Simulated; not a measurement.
# Charge state +1 of Ga_i (8-fold void) in ZnGa2S4 (P-42m), part 3 of 3

How does the lattice of ZnGa2S4 (P-42m) respond to Ga_i (8-fold void) at charge +1, and which states lie at the filling edge? The model is a cell of 56 host atoms with 1 Ga put in.

Plane-wave PAW DFT, PBEsol; relaxation and single points of a defect supercell at fixed charge in a uniform background.

So far. Step 3 (Levels and charges at this geometry): Under PBEsol at one point at (¼, ¼, ¼), the highest filled state is spread over 8 of 57 atoms, and the lowest empty one, 1.75 eV above it, is spread over 28 of 57 atoms.

### Step 5. One more run at this charge

Level of this step: plane-wave PAW DFT, PBEsol; relaxation of a defect supercell at fixed charge, one choice changed.

The first relaxation is repeated from another random start, with a change in its input.

The input, qp1.try1/input.yaml:

```yaml
crystal:
  lattice:
    - [5.15790127, 0.0, 0.0]
    - [0.0, 5.15790127, 0.0]
    - [0.0, 0.0, 5.32468089]
  atoms:
    - { symbol: Zn, position: [0.0, 0.0, 0.0] }
    - { symbol: Ga, position: [0.0, 0.5, 0.5] }
    - { symbol: Ga, position: [0.5, 0.0, 0.5] }
    - { symbol: S, position: [0.73454701, 0.73454701, 0.24007607] }
    - { symbol: S, position: [0.26545299, 0.26545299, 0.24007607] }
    - { symbol: S, position: [0.26545299, 0.73454701, 0.75992393] }
    - { symbol: S, position: [0.73454701, 0.26545299, 0.75992393] }
  supercell: [2, 2, 2]
  defects: [{ interstitial: { symbol: Ga, position: [0.0, 1.0, 0.25] } }]
total_charge: 1
basis:
  ecutwfc: 420
  xc_grid: 2
hamiltonian:
  xc: pbesol
kpoints:
  mp_grid: { grid: [1, 1, 1], shift: [0.25, 0.25, 0.25] }
scf:
  occupations: { method: fixed }
  max_iter: 60
output:
  forces: true
  charged_corrections:
    epsilon: [6.37, 6.37, 6.3]
    static_epsilon: [9.81, 9.81, 9.2]
    defect_position: [0.0, 1.0, 0.25]
relax:
  f_tol: 0.02
  max_steps: 40
  random_displacement: { amplitude: 0.1, seed: 8892 }
```

The run is started by

```console
$ dft run input.yaml --threads 4 --pin off --max-ram 6594MiB --backend cpu --events-out ev --progress --plain --runs-dir out
```

Numbers of over 12 decimals in the logs are rounded to 6 here.

Log:

```text
[...]
Crystal: 57 atoms, lattice volume = 1133.260 Å³
Basis set: ecut = 420 eV, 22207 PW (Γ), exchange–correlation on 144×144×144 points (8 copies of the dense FFT grid, shifted against one another)
Bands: 311, of which v1, the nominal top of the filled ones, is band 254 counted from 1 (253 counted from 0)
Symmetry: 1 space group operations
k-points: 1
[...]
SCF iter   1: F=—  HF=-118240.257179 eV  |F-HF|=—  |Δ(HF+E_count)|=         —  Δρ=8.49e-3  dr2=1.56e0  ethr=1.77e-3  ⟨swp⟩=4.0  Hψ=957  notcnv=0  defer=55
[...]
SCF iter   8: F=-118239.811353 eV  HF=-118239.811353 eV  |F-HF|=8.71e-7  |Δ(HF+E_count)|=   3.17e-6  Δρ=2.14e-5  dr2=7.19e-6  ethr=1.97e-9  ⟨swp⟩=4.0  Hψ=1077  notcnv=0
SCF 1 converged in 8 iterations: F = -118239.811353 eV  dr2 = 7.19e-6
[...]
relax step   1: F+E_penalty+E_count = -118239.81135345 eV  Δ(F+E_penalty+E_count) = +0.000e0 eV  max|allowed force component| = 3.512e0 eV/Å  Δτ_max = 0.0000 Å  (8 SCF iters, dr2 threshold 1.00e-5 eV, accepted)
[...]
relax step   2: F+E_penalty+E_count = -118242.74569776 eV  Δ(F+E_penalty+E_count) = -2.934e0 eV  max|allowed force component| = 1.338e0 eV/Å  Δτ_max = 0.1701 Å  (7 SCF iters, dr2 threshold 1.00e-4 eV, accepted)
[...]
relax step   5: F+E_penalty+E_count = -118244.09929806 eV  Δ(F+E_penalty+E_count) = -3.596e-1 eV  max|allowed force component| = 9.487e-1 eV/Å  Δτ_max = 0.2000 Å  (6 SCF iters, dr2 threshold 7.00e-5 eV, accepted)
[...]
relax step  10: F+E_penalty+E_count = -118244.64961131 eV  Δ(F+E_penalty+E_count) = -3.265e-2 eV  max|allowed force component| = 8.270e-2 eV/Å  Δτ_max = 0.0634 Å  (6 SCF iters, dr2 threshold 4.18e-6 eV, accepted)
[...]
relax step  15: F+E_penalty+E_count = -118244.65394539 eV  Δ(F+E_penalty+E_count) = -1.421e-7 eV  max|allowed force component| = 1.104e-2 eV/Å  Δτ_max = 0.0000 Å  (3 SCF iters, accepted)
[...]
SCF converged after 3 iterations
Free energy (F): -118244.653945 eV
[...]
Internal energy: -118244.653945 eV  (E = F + TS)
E sigma→0 (E₀):  -118244.653945 eV
Fermi energy:    6.667222 eV
[...]
--- Forces (eV/Å), atoms counted from 1 ---
  atom   1  Zn    -0.00042383     0.00166650    -0.00519159
  atom   2  Ga     0.00289088    -0.00108555    -0.00629299
  atom   3  Ga     0.00217964    -0.00652815     0.00612267
  [... 1 atom left out ...]
  atom   5  S     -0.00982787     0.01103748    -0.00605191
  [... 2 atoms left out ...]
  atom   8  Zn     0.00052540    -0.00156917    -0.00772424
  [... 7 atoms left out ...]
  atom  16  Ga     0.00392193    -0.00050118     0.00605001
  [... 3 atoms left out ...]
  atom  20  S     -0.00396458    -0.00978074     0.00526500
  [... 10 atoms left out ...]
  atom  31  Ga    -0.00026606     0.00123354     0.00165951
  [... 3 atoms left out ...]
  atom  35  S      0.00197494    -0.00345994     0.00377768
  [... 10 atoms left out ...]
  atom  46  S     -0.00305872    -0.00172039    -0.00041002
  [... 10 atoms left out ...]
  atom  57  Ga     0.00926196     0.01047662    -0.00223060
  max |Σ_I F_I| component: 2.94e-5 eV/Å
[...]
--- Band table (eV) ---
[...]
--- Relaxed structure (15 steps of the walk, 14 accepted, 0 SCFs on fresh bases) ---
  F+E_penalty+E_count = -118244.65394539 eV   max|allowed force component| = 1.104e-2 eV/Å
  atoms:
    - { symbol: Zn, position: [0.010468, 0.015607, -0.012739] }
    - { symbol: Ga, position: [0.008818, 0.269773, 0.229676] }
    - { symbol: Ga, position: [0.259514, 0.034181, 0.217418] }
    [... 1 atom left out ...]
    - { symbol: S, position: [0.139507, 0.173400, 0.082040] }
    [... 2 atoms left out ...]
    - { symbol: Zn, position: [-0.000963, -0.016294, 0.535617] }
    [... 7 atoms left out ...]
    - { symbol: Ga, position: [-0.003211, 0.713653, 0.272176] }
    [... 3 atoms left out ...]
    - { symbol: S, position: [0.110429, 0.820574, 0.424733] }
    [... 10 atoms left out ...]
    - { symbol: Ga, position: [0.743973, 0.002179, 0.248346] }
    [... 3 atoms left out ...]
    - { symbol: S, position: [0.895920, 0.121734, 0.365878] }
    [... 10 atoms left out ...]
    - { symbol: S, position: [0.896435, 0.878311, 0.137868] }
    [... 10 atoms left out ...]
    - { symbol: Ga, position: [0.052336, -0.024511, 0.280014] }
```

The job ended after 2.1 min (4 threads of Intel Xeon Platinum 8488C (Sapphire Rapids), shared host; peak memory 2.1 GiB; 7.9 min of CPU time).

The change under test: another random start. Keys that steer the run, such as step limits, occupations and the start, can differ too, as the input shows.

Relaxation path:

| step | energy less that of the first step (eV) | largest force component (eV/Å) |
| --- | --- | --- |
| 1 | 0.0000 | 3.5118 |
| 2 | -2.9343 | 1.3380 |
| 3 | -3.6346 | 0.5765 |
| 4 | -3.9283 | 0.6141 |
| 5 | -4.2879 | 0.9487 |
| 6 | -4.5936 | 0.7879 |
| 7 | -4.6928 | 0.7872 |
| 8 | -4.8028 | 0.2548 |
| 9 | -4.8056 | 0.1998 |
| 10 | -4.8383 | 0.0827 |
| 11 | -4.8393 | 0.0865 |
| 12 | -4.8372 | 0.1473 |
| 13 | -4.8420 | 0.0511 |
| 14 | -4.8426 | 0.0111 |
| 15 | -4.8426 | 0.0110 |

Relaxation step 12 was tried and not accepted.

The atoms that moved most (Å, from the sites as typed, ahead of the random displacement, the mean shift of all atoms taken out):

```csv
atom,dx,dy,dz,length
S20,-0.239,-0.483,0.486,0.725
Ga57,0.531,-0.254,0.329,0.674
S5,0.061,0.419,-0.396,0.579
Ga3,0.089,0.352,-0.338,0.496
Ga16,-0.042,-0.376,0.245,0.451
Zn8,-0.019,-0.169,0.388,0.424
S46,0.292,0.113,0.199,0.371
S35,0.286,-0.114,-0.141,0.339
```

With the change (another random start) the relaxation ends 0.000 eV above the first, level with it.

From the caveats of place-levels on the PBEsol run of this state at one point at (¼, ¼, ¼), each cut to its opening words:

- charge +1: how wide its charge is, is not read beside other atoms or cores, and a band state would take no correction
- charge +1: its displacements don't fall off away from the defect: farther atoms stand 0.068 Å off the host's places

The relaxation ends 85 meV an atom lower than the displaced start, with a largest force component of 0.011 eV/Å.

### Step 6. What came out

```json
{
 "charge": "+1",
 "total moment": "none, the run has no spin polarisation",
 "energy gained in the first finished relaxation of this state as set up": "3.86 eV, from the start as set up",
 "largest displacement from the places given at the start": "0.73 Å",
 "neighbours of Ga57": "S 2.30, Ga 2.32, S 2.39, S 2.43, Ga 2.76, Zn 2.78 Å",
 "correction by place-levels, image charge and alignment (PBEsol)": "0.41 eV",
 "highest filled state at the first k-point": "spread over 8 of 57 atoms",
 "lowest empty state at the first k-point": "1.75 eV above it, spread over 28 of 57 atoms"
}
```

At charge +1 the cell relaxes by 3.86 eV from its start (a figure that depends in part on that start) in its first finished relaxation; after the last one (PBEsol) atoms stand up to 0.73 Å from the places given at the start; at the first k-point the highest filled state is spread over 8 of 57 atoms and the lowest empty one lies 1.75 eV above it. place-levels (PBEsol) holds charge +1 at 0 μB, and puts (+2/+1) at 0.44 eV (no change of the lowest state) and (+1/0) at 2.14 eV above the valence top, with a gap of 2.02 eV. The energy fell by 3.858 eV from the randomly displaced start; against the sites as typed, S20 ends farthest off, by 0.73 Å, once the mean shift is taken out. Ga57 ends 0.68 Å from where it was put, so the defect's name tells the start alone. With the change (another random start) the relaxation ends 0.000 eV above the first, level with it. Limits: one k-point off the zone centre stands for the whole zone; PBEsol makes the gap too small and tends to spread out bound carriers.

[Logs are printed without paths, hosts, clocks, repeated set-up lines and the standing remarks that a program may print on its own settings, such as how far it seeks lower states.]

[Hosts, paths, dates, database ids (printed as entryN), source tags and the programs' standing remarks are cut or masked in the printed files.]

[A defect's name tells the site on which it was built; relaxed atoms can leave that site.]

[For some hosts the program warned that the k-mesh of the response run may be too coarse for force constants and the static dielectric constant; such warnings are not shown here.]
